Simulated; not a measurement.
# Eu in Fm-3m, not its usual structure: parallel and opposed starts

Aim: find out whether Eu in Fm-3m, not its usual structure carries moments, and which collinear order costs least.

Main program and level: unnamed code; LDA with U = 6 eV on Eu f; plane-wave spin-polarised DFT, collinear, default PAW files, self-consistent single point.

This is not the structure that Eu takes at ambient pressure and room temperature (bcc); it is a model or a phase of other conditions.

**1. The starting structure**

Symmetry: Fm-3m, No. 225, cubic system. Conventional cell: a = 5.579 Å, b = 5.579 Å, c = 5.579 Å, α = 90.00°, β = 90.00°, γ = 90.00°. Nearest to Eu lie 12 Eu at 3.94 Å.

**2. Start 1: ferro +**

The first start has every moment pointing the same way.

File input.yaml:

```yaml
crystal:
  lattice:
    - [0.0, 2.7893026914, 2.7893026914]
    - [2.7893026914, 0.0, 2.7893026914]
    - [2.7893026914, 2.7893026914, 0.0]
  atoms:
    - { symbol: Eu, position: [0.0, 0.0, 0.0], spin: 7.0 }
magnetization:
  spin_polarized: true
kpoints:
  mp_grid: { grid: [12, 12, 12] }
hamiltonian:
  xc: lda
  hubbard:
    sites: [{ species: Eu, l: f, u_eff: 6.0 }]
    projectors: ortho-atomic
scf:
  occupations: { method: fermi_dirac, width: 0.1 }
  lower_state_search: "off"
checkpoint:
  write: ground.run
  compress: false
  write_wavefunctions: false
  write_every: 100000
```

Launch:

```sh
$ dft run input.yaml --threads 4 --pin off --max-ram 8192MiB --backend cpu --events-out ev --progress --plain --runs-dir out
```

Numbers of over 12 decimals in the logs are rounded to 6 here.

What it wrote:

```text
Engine: dft, aarch64-unknown-linux-gnu
Pseudopotentials: kind: paw
Pseudopotential: Eu, paw, valence charge 17, recommended cutoff 420 eV (normal), Eu.paw
Functional definition: SPW92
  exchange = slater_x
  correlation = pw_c
Crystal: 1 atoms, lattice volume = 43.403 Å³
Basis set: ecut = 420 eV, 869 PW (Γ)
Bands: 16, of which v1, the nominal top of the filled ones, is band 9 counted from 1 (8 counted from 0)
Symmetry: 48 space group operations
Space group: Fm-3m (ITA 225), of the structure as read, at distance tolerance 3.5e-5 Å
Magnetic group: BNS 225.116 (UNI 1618), of the structure as read, at distance tolerance 3.5e-5 Å
k-points: 72 of 1728
Non-local potential: Eu, projectors of the file, l = 0: 3, l = 1: 2, l = 2: 2, l = 3: 3
PAW form: soft (Blöchl's): semilocal exchange-correlation on the pseudo side does not see the compensation charge
PAW frozen core: Eu, regenerated for the run's functional, and the local potential with it (the file was generated under x = pbe(κ = 0.804, μ = 0.219515), c = pbe(β = 0.066725))
PAW one-centre angular grid: Eu, 590 points (default); XC on 64 Gauss nodes
Initial density: superposition of atomic densities (chi_scale 0.1, normalization cell)
Starting moments: Σ|m| = 7 μB on 1 of 1 site
Initial wavefunctions: pseudopotential atomic-orbital guess
Functional: x = slater, c = lda
SCF iter   1: F=—  HF=-8563.991328 eV  |F-HF|=—  |Δ(HF+E_count)|=         —  Δρ=3.17e-1 (↑3.17e-1 ↓2.33e-1)  dr2=2.83e0  dr2_m=3.01e1  M=7.977 μB ∫|m|=7.977 μB  β_m=1.00  ethr=3.10e-3  ⟨swp⟩=5.0  Hψ=9715  notcnv=0
preconditioner: auto → Kerker (q_TF=auto, 2.334 Å⁻¹)  [metal: Δε(μ)=0.012 eV  Ē_g=13.593 eV  σ=0.100 eV  W_gap=0.03  n_scr=14 (ndim 8)  ℏωp=21.8 eV  f_vac=0.000  D(μ)=1.47/eV (n_scr^D=14)]
spin=Collinear: Kerker preconditioning applied to the charge; magnetization (m = ρ↑ − ρ↓) channel mixes plain (no charge-response kernel on spin).
SCF iter   2: F=—  HF=-8557.324615 eV  |F-HF|=—  |Δ(HF+E_count)|=    6.67e0  Δρ=5.71e-2 (↑5.71e-2 ↓1.82e-2)  dr2=6.83e-1  dr2_m=5.34e-1  M=7.744 μB ∫|m|=7.744 μB  β_m=1.00  ethr=3.10e-3  ⟨swp⟩=3.0  Hψ=6868  notcnv=0  defer=96
SCF iter   3: F=—  HF=-8559.628950 eV  |F-HF|=—  |Δ(HF+E_count)|=    2.30e0  Δρ=1.18e-2 (↑1.18e-2 ↓3.30e-3)  dr2=8.93e-2  dr2_m=1.04e-2  M=7.600 μB ∫|m|=7.600 μB  β_m=1.00  ethr=3.10e-3  ⟨swp⟩=3.3  Hψ=6700  notcnv=0  defer=141
SCF iter   4: F=—  HF=-8562.319449 eV  |F-HF|=—  |Δ(HF+E_count)|=    2.69e0  Δρ=8.26e-3 (↑8.26e-3 ↓2.89e-3)  dr2=1.09e-2  dr2_m=1.00e-2  M=7.528 μB ∫|m|=7.528 μB  β_m=0.30  ethr=5.25e-4  ⟨swp⟩=3.8  Hψ=6539  notcnv=0  defer=170
SCF iter   5: F=—  HF=-8564.206581 eV  |F-HF|=—  |Δ(HF+E_count)|=    1.89e0  Δρ=5.09e-3 (↑4.39e-3 ↓5.09e-3)  dr2=1.34e-3  dr2_m=7.85e-3  M=7.506 μB ∫|m|=7.506 μB  β_m=0.30  ethr=6.40e-5  ⟨swp⟩=2.8  Hψ=5025  notcnv=0  defer=183
SCF iter   6: F=—  HF=-8564.827024 eV  |F-HF|=—  |Δ(HF+E_count)|=   6.20e-1  Δρ=7.14e-3 (↑7.14e-3 ↓4.52e-3)  dr2=3.35e-3  dr2_m=1.29e-2  M=7.489 μB ∫|m|=7.489 μB  β_m=0.30  ethr=7.88e-6  ⟨swp⟩=3.4  Hψ=5583  notcnv=0  defer=192
SCF iter   7: F=—  HF=-8565.095462 eV  |F-HF|=—  |Δ(HF+E_count)|=   2.68e-1  Δρ=4.35e-3 (↑3.58e-3 ↓4.35e-3)  dr2=2.47e-4  dr2_m=6.21e-3  M=7.483 μB ∫|m|=7.483 μB  β_m=0.30  ethr=7.88e-6  ⟨swp⟩=2.6  Hψ=4212  notcnv=0  defer=192
SCF iter   8: F=—  HF=-8565.216605 eV  |F-HF|=—  |Δ(HF+E_count)|=   1.21e-1  Δρ=3.56e-3 (↑3.37e-3 ↓3.56e-3)  dr2=3.33e-5  dr2_m=4.77e-3  M=7.476 μB ∫|m|=7.476 μB  β_m=0.30  ethr=1.45e-6  ⟨swp⟩=2.8  Hψ=4324  notcnv=0  defer=197
SCF iter   9: F=—  HF=-8565.275994 eV  |F-HF|=—  |Δ(HF+E_count)|=   5.94e-2  Δρ=2.83e-3 (↑2.66e-3 ↓2.83e-3)  dr2=2.06e-5  dr2_m=3.00e-3  M=7.471 μB ∫|m|=7.471 μB  β_m=0.30  ethr=1.96e-7  ⟨swp⟩=3.1  Hψ=4872  notcnv=0  defer=203
SCF iter  10: F=—  HF=-8565.305976 eV  |F-HF|=—  |Δ(HF+E_count)|=   3.00e-2  Δρ=2.27e-3 (↑2.10e-3 ↓2.27e-3)  dr2=2.05e-5  dr2_m=1.89e-3  M=7.467 μB ∫|m|=7.467 μB  β_m=0.30  ethr=1.21e-7  ⟨swp⟩=3.1  Hψ=4534  notcnv=0  defer=203
Mixer restart at iter 10: flushing history
spin-set hold released at iteration 10 (site moments contracting): the magnetisation degrees of freedom join the quasi-Newton model from the next iteration; the mixer history was flushed
SCF iter  11: F=—  HF=-8565.321040 eV  |F-HF|=—  |Δ(HF+E_count)|=   1.51e-2  Δρ=1.81e-3 (↑1.63e-3 ↓1.81e-3)  dr2=2.22e-5  dr2_m=1.17e-3  M=7.464 μB ∫|m|=7.464 μB  β_m=0.65  ethr=1.21e-7  ⟨swp⟩=2.9  Hψ=3871  notcnv=0  defer=203
SCF iter  12: F=—  HF=-8565.336493 eV  |F-HF|=—  |Δ(HF+E_count)|=   1.55e-2  Δρ=4.97e-4 (↑4.97e-4 ↓2.68e-4)  dr2=1.75e-5  dr2_m=5.76e-5  M=7.455 μB ∫|m|=7.455 μB  β_m=0.78  ethr=1.21e-7  ⟨swp⟩=3.1  Hψ=5142  notcnv=0  defer=206
SCF iter  13: F=—  HF=-8565.336508 eV  |F-HF|=—  |Δ(HF+E_count)|=   1.52e-5  Δρ=1.20e-4 (↑1.20e-4 ↓1.03e-4)  dr2=1.25e-5  dr2_m=1.43e-6  M=7.454 μB ∫|m|=7.454 μB  β_m=0.69  ethr=1.03e-7  ⟨swp⟩=2.0  Hψ=3476  notcnv=0  defer=206
SCF iter  14: F=—  HF=-8565.336501 eV  |F-HF|=—  |Δ(HF+E_count)|=   6.71e-6  Δρ=3.54e-5 (↑2.98e-5 ↓3.54e-5)  dr2=1.28e-7  dr2_m=4.04e-7  M=7.453 μB ∫|m|=7.453 μB  β_m=0.81  ethr=7.33e-8  ⟨swp⟩=2.0  Hψ=3510  notcnv=0  defer=206
iter 15 met the thresholds in force, and the SCF goes on: an eigenvalue changes by 0.65 meV, over its tolerance of 0.50 meV (output.eigenvalues, Limitations)
SCF iter  15: F=-8565.336502 eV  HF=-8565.336502 eV  |F-HF|=1.00e-7  |Δ(HF+E_count)|=   8.00e-7  Δρ=1.30e-5 (↑1.03e-5 ↓1.30e-5)  dr2=5.17e-8  dr2_m=4.58e-8  M=7.452 μB ∫|m|=7.452 μB  β_m=0.90  ethr=5.88e-10  ⟨swp⟩=7.4  Hψ=11001  notcnv=0
SCF iter  16: F=-8565.336502 eV  HF=-8565.336502 eV  |F-HF|=2.20e-9  |Δ(HF+E_count)|=   1.87e-7  Δρ=2.28e-6 (↑2.28e-6 ↓2.12e-6)  dr2=3.78e-9  dr2_m=1.48e-9  M=7.452 μB ∫|m|=7.452 μB  ethr=3.04e-10  ⟨swp⟩=1.3  Hψ=6226  notcnv=0
SCF 1 converged in 16 iterations: F = -8565.336502 eV  dr2 = 3.78e-9
  greatest PAW one-centre occupation: 1.001 electrons in one spin orbital (limit 2), on the Eu atom at site 0 (counted from 0), in its partial waves of l = 0
SCF converged after 16 iterations
an eigenvalue changed by more than its tolerance at an iteration that met the thresholds in force, so the SCF went on 1 time: the last check found none over its tolerance
Magnetization: 7.4519 μB (12.2259 up, 4.7741 down)
Absolute magnetization: 7.4519 μB (∫|ρ↑−ρ↓|, with the PAW one-centre terms)
Spin contamination: 0.0042 ħ² per cell (⟨S²⟩ above its minimum at these occupations)
Per-site moments (μB) at R_I (Å): [(7.221105, 1.627176)]
Free energy (F): -8565.336502 eV
Harris-Foulkes:  -8565.336502 eV  (|F-HF|=2.20e-9)
Internal energy: -8565.292969 eV  (E = F + TS)
E sigma→0 (E₀):  -8565.314736 eV
Entropy (-TS):   -0.043533 eV (-43.533 meV/atom)
Fermi energy:    8.468242 eV
--- Per-component energies (eV) ---
  E_band       = -65.839188
  E_kinetic    = 347.110455
  E_local      = -2204.976092  (includes V_loc(G=0)·N_el)
  E_nonlocal   = 490.721856
  E_hartree    = 877.682574
  E_xc         = -172.527365
  E_vxc        = -198.444168  (∫ρ·V_xc dr)
  E_hubbard    = 0.119351  (on-site DFT+U / exact-exchange correction)
  E_vhub       = -20.645339  (the Hubbard potential's part of the band-sum identity)
  E_paw        = -6194.463465  (= ΣΔE_a)
  E_vpaw       = -234.971802  (= ΣTr[D̂ρ^β])
  E_aug_tail   = -0.000000  (compensation charges beyond the density's cutoff)
  E_ewald      = -1710.095172
  E_core_change = 1.134888  (= ΣΔE_core)
  E_smearing   = -0.043533  (= −TS)
  E_closure    = -0.000000  (closes the sum)
  Σ components = -8565.336502   (vs F -8565.336502, Δ=0.00e0)
Occupation matrices written to <dir>
```

Elapsed: 3.3 s, on 4 threads of Arm Neoverse V1, shared host; peak memory 0.37 GiB; 11 s of CPU time.

The column dr2 measures how far the density is from self-consistency, as an energy; F and HF (Harris–Foulkes) agree once it is small.

Site moment by atom:

```
atom  site moment (μB)
 Eu1              7.22
```

The run ends ferromagnetic, with moments up to 7.22 μB.

**3. Run 2 (antiferro q=(0,1/2,1/2) +−)**

Wavevectors q are in fractions of the reciprocal vectors of the first cell as typed.

Now an order with opposed moments, at the same cutoff and smearing.

This order needs a doubled cell of 2 atoms.

input.yaml, the sections that differ from step 2:

```yaml
crystal:
  lattice:
    - [0.0, 2.7893026914, 2.7893026914]
    - [5.5786053828, 0.0, 5.5786053828]
    - [5.5786053828, 2.7893026914, 2.7893026914]
  atoms:
    - { symbol: Eu, position: [0.0, 0.0, 0.0], spin: 7.0 }
    - { symbol: Eu, position: [0.0, 0.5, 0.0], spin: -7.0 }
kpoints:
  mp_grid: { grid: [12, 6, 12] }
# magnetization, hamiltonian, scf, checkpoint: as in step 2
```

What it wrote:

```text
band count auto-derived: 30, from the close of a first SCF at 29 (N_el = 34.0; filled up to band 17; 29 by the electrons, moments and atoms)
[...]
Crystal: 2 atoms, lattice volume = 86.805 Å³
Basis set: ecut = 420 eV, 1715 PW (Γ)
Bands: 29, of which v1, the nominal top of the filled ones, is band 17 counted from 1 (16 counted from 0)
Symmetry: 16 space group operations
[...]
k-points: 100 of 864
[...]
Starting moments: Σ|m| = 14 μB on 2 of 2 sites
Starting magnetic order: antiferromagnet; a translation exchanges its spin sublattices: spin-degenerate at every k-point
[...]
SCF iter   1: F=—  HF=-17127.912654 eV  |F-HF|=—  |Δ(HF+E_count)|=         —  Δρ=2.79e-1 (↑2.79e-1 ↓2.79e-1)  dr2=5.60e0  dr2_m=6.04e1  M=0.000 μB ∫|m|=14.731 μB  β_m=1.00  ethr=3.10e-3  ⟨swp⟩=5.0  Hψ=10238  notcnv=0  defer=2
[...]
SCF iter  12: F=-17130.602050 eV  HF=-17130.602050 eV  |F-HF|=1.28e-9  |Δ(HF+E_count)|=   4.89e-8  Δρ=2.35e-6 (↑2.35e-6 ↓2.35e-6)  dr2=2.77e-8  dr2_m=1.13e-10  M=0.000 μB ∫|m|=14.252 μB  ethr=2.94e-10  ⟨swp⟩=16.6  Hψ=15725  notcnv=0
SCF 1, on 29 bands, converged in 12 iterations: F = -17130.602050 eV; the run's SCF on all bands comes behind
[...]
The result of the SCF on 29 bands, without forces or a stress, told ahead of the SCF on all bands, whose result is the run's:
SCF converged after 12 iterations
Magnetization: 0.0000 μB (17.0000 up, 17.0000 down)
Absolute magnetization: 14.2523 μB (∫|ρ↑−ρ↓|, with the PAW one-centre terms)
[...]
Per-site moments (μB) at R_I (Å): [(7.055224, 1.627176), (-7.055224, 1.627176)]
Free energy (F): -17130.602050 eV
[...]
Internal energy: -17130.521850 eV  (E = F + TS)
E sigma→0 (E₀):  -17130.561950 eV
Entropy (-TS):   -0.080200 eV (-40.100 meV/atom)
Fermi energy:    8.523914 eV
[...]
--- Band table (eV; the first three rows and the last of 200) ---
  k-point 0 ↑: bands = [... 13 lower, 6.1102, 6.1174, 6.1174, 7.4839, 8.3768, 10.8138, 10.8138, 10.8195, ... 8 higher]
  k-point 1 ↑: bands = [... 13 lower, 6.1076, 6.1081, 6.1177, 7.5666, 8.4594, 10.5450, 10.7088, 10.8855, ... 8 higher]
  k-point 2 ↑: bands = [... 13 lower, 6.0968, 6.1012, 6.1196, 7.7637, 8.6579, 10.0373, 10.3391, 11.0267, ... 8 higher]
  k-point 99 ↓: bands = [... 13 lower, 6.1075, 6.1571, 8.2637, 8.6678, 9.2571, 9.2571, 9.4993, 9.4993, ... 8 higher]
Bands: 30, of which v1, the nominal top of the filled ones, is band 17 counted from 1 (16 counted from 0)
[...]
Starting moments: Σ|m| = 14 μB on 2 of 2 sites; this step starts from the density that it was given
iter 1 solved again at ethr=5.40e-9 eV; its pass at ethr=3.10e-3 eV (dr2=1.84e-6 eV) is discarded
[...]
SCF iter   2: F=-17130.602050 eV  HF=-17130.602050 eV  |F-HF|=1.29e-9  |Δ(HF+E_count)|=   1.09e-7  Δρ=2.06e-6 (↑2.06e-6 ↓2.06e-6)  dr2=2.00e-8  dr2_m=1.61e-10  M=0.000 μB ∫|m|=14.252 μB  ethr=8.17e-11  ⟨swp⟩=9.0  Hψ=10670  notcnv=0
SCF 2 converged in 2 iterations: F = -17130.602050 eV  dr2 = 2.00e-8
SCF converged after 14 iterations (12 of them on 29 bands)
Magnetization: 0.0000 μB (17.0000 up, 17.0000 down)
Absolute magnetization: 14.2523 μB (∫|ρ↑−ρ↓|, with the PAW one-centre terms)
[...]
Per-site moments (μB) at R_I (Å): [(7.055223, 1.627176), (-7.055223, 1.627176)]
Free energy (F): -17130.602050 eV
[...]
Internal energy: -17130.521850 eV  (E = F + TS)
E sigma→0 (E₀):  -17130.561950 eV
Entropy (-TS):   -0.080200 eV (-40.100 meV/atom)
Fermi energy:    8.523919 eV
[...]
--- Band table (eV; the first three rows and the last of 200) ---
  k-point 0 ↑: bands = [... 13 lower, 6.1102, 6.1175, 6.1175, 7.4839, 8.3769, 10.8138, 10.8138, 10.8195, ... 9 higher]
  k-point 1 ↑: bands = [... 13 lower, 6.1077, 6.1082, 6.1177, 7.5666, 8.4595, 10.5450, 10.7088, 10.8855, ... 9 higher]
  k-point 2 ↑: bands = [... 13 lower, 6.0968, 6.1012, 6.1196, 7.7637, 8.6579, 10.0373, 10.3391, 11.0267, ... 9 higher]
  k-point 99 ↓: bands = [... 13 lower, 6.1076, 6.1571, 8.2637, 8.6678, 9.2571, 9.2571, 9.4993, 9.4993, ... 9 higher]
Occupation matrices written to <dir>
```

Run time: 8.3 s. Hardware: 4 threads; peak memory 0.71 GiB.

Site moment by atom:

```
atom  site moment (μB)
 Eu1              7.06
 Eu2             -7.06
```

The run ends antiferromagnetic, with moments up to 7.06 μB, 35.5 meV an atom above the first run in free energy.

**4. Start 3: antiferro q=(0,0,1/2) +−**

A self-consistent run from these starting moments shows which magnetic state they lead to.

This order needs a doubled cell of 2 atoms.

This run holds the same structure in another cell (b 7.889 → 3.945 Å, c 6.832 → 7.889 Å, α 30.0 → 60.0°, β 54.7 → 60.0°).

input.yaml, the sections that differ from step 3:

```yaml
crystal:
  lattice:
    - [0.0, 2.7893026914, 2.7893026914]
    - [2.7893026914, 0.0, 2.7893026914]
    - [5.5786053828, 5.5786053828, 0.0]
  atoms:
    - { symbol: Eu, position: [0.0, 0.0, 0.0], spin: 7.0 }
    - { symbol: Eu, position: [0.0, 0.0, 0.5], spin: -7.0 }
kpoints:
  mp_grid: { grid: [12, 12, 6] }
# magnetization, hamiltonian, scf, checkpoint: as in step 3
```

What it wrote:

```text
[...]
Crystal: 2 atoms, lattice volume = 86.805 Å³
Basis set: ecut = 420 eV, 1731 PW (Γ)
Bands: 29, of which v1, the nominal top of the filled ones, is band 17 counted from 1 (16 counted from 0)
Symmetry: 12 space group operations
[...]
k-points: 98 of 864
[...]
Starting moments: Σ|m| = 14 μB on 2 of 2 sites
[...]
k-point 0 ↑: bands = [... 13 lower, 6.1104, 6.1104, 6.1774, 7.1731, 9.5609, 10.4258, 10.4258, 10.8705, ... 9 higher]
  k-point 1 ↑: bands = [... 13 lower, 6.1092, 6.1092, 6.1774, 7.0035, 9.5037, 10.4714, 10.4714, 10.7044, ... 9 higher]
  k-point 2 ↑: bands = [... 13 lower, 6.1069, 6.1069, 6.1774, 6.5126, 9.5076, 10.3386, 10.5719, 10.5719, ... 9 higher]
  k-point 97 ↓: bands = [... 13 lower, 6.1069, 6.1501, 8.4366, 8.6155, 8.6953, 8.7001, 9.4422, 9.9809, ... 9 higher]
Occupation matrices written to <dir>
[key lines of the parts left out:]
SCF converged after 14 iterations (12 of them on 29 bands)
Magnetization: 0.0000 μB (17.0000 up, 17.0000 down)
Free energy (F): -17130.628258 eV
Fermi energy:    8.517995 eV
```

Elapsed: 9.1 s, on 4 threads; peak memory 0.68 GiB; 35 s of CPU time.

Site moment by atom:

```
atom  site moment (μB)
 Eu1              7.11
 Eu2             -7.11
```

The run ends antiferromagnetic, with moments up to 7.11 μB, 22.4 meV an atom above the first run in free energy.

**5. Energies of the orders**

Lowest of the starts tried; no proof of the ground state. Ranking, by row:

```
               typed order        final state  order kept  energy over the lowest (meV an atom)  energy (meV a magnetic atom)  largest moment (μB)  net moment (μB a cell)  atoms
                   ferro +      ferromagnetic         yes                                     0                             0                7.221                   7.452      1
  antiferro q=(0,0,1/2) +-  antiferromagnetic         yes                                 22.37                         22.37                7.109                       0      2
antiferro q=(0,1/2,1/2) +-  antiferromagnetic         yes                                 35.48                         35.48                7.055                       0      2
```

**6. Against a Heisenberg model**

Couplings from a run on the lowest state (constrained moments), for some of the shells:

```
 pair  distance (Å)  mean J (meV)  range within the shell (meV)
Eu–Eu          3.94          3.27                             0
Eu–Eu          5.58        -0.208                             0
Eu–Eu          6.83        -0.285                             0
Eu–Eu          7.89        -0.340                             0
Eu–Eu          8.82        0.0218                             0
Eu–Eu          9.66       -0.0480                             0
Eu–Eu         10.44       -0.0474                             0
```

With E = −Σ J e·e over ordered pairs, summed pair by pair out to 11.16 Å, the orders cost (meV a magnetic atom):

```
               typed order  self-consistent  from the couplings
                   ferro +              0.0                 0.0
  antiferro q=(0,0,1/2) +-             22.4                27.4
antiferro q=(0,1/2,1/2) +-             35.5                40.9
```

**7. Summary of results**

| Property | Result |
| --- | --- |
| lowest state found | ferromagnetic (typed ferro +) |
| largest site moment in that state | 7.22 μB |
| net moment a cell in that state | 7.45 μB |
| next state | antiferromagnetic, 22.4 meV a magnetic atom higher |

**Reading.** Of the runs that finished, the ferromagnetic state from the start «ferro +» lies lowest, with moments up to 7.22 μB, 22 meV a magnetic atom below the next, an antiferromagnetic state. The moments on Eu change by no more than 3 % between the orders, so they keep their size. A coupling run on the lowest state with moments reads a negative rotation (-3.2 meV a cell at q = (0.00, 0.08, -0.08) of its cell, a point of a coarse mesh), so another order, collinear or not, may lie lower; for orders in the ranking the self-consistent energies outweigh this reading. The couplings rank the orders as the self-consistent runs do; the largest miss is 5.37 meV, on an order at 35.5 meV.

What this leaves open: Only free energies at a smearing of 0.1 eV are compared; with states at the Fermi level the differences shift at zero width. Only the starts of this study were tried; further patterns, canted and longer-period orders are not in the ranking. The cell is a computed entry of a database, at its computed volume; whether it is the phase that this substance takes at low temperature was not checked, so the results belong to this structure alone. The program's own search for lower states was off in the run that this rests on. The 4f shell is half filled, so it carries no orbital moment to first order.

[Logs and program files are shortened in this print: banners, set-up blocks, solver, clock and traceback lines can be left out without a mark of their own.]

[Logs are printed without paths, hosts, clocks, repeated set-up lines and the standing remarks that a program may print on its own settings, such as how far it seeks lower states.]

[Hosts, paths, dates, database ids (printed as entryN), source tags and the programs' standing remarks are cut or masked in the printed files.]

[Where a cell is said to come from a database of computed structures, the database is the Materials Project.]
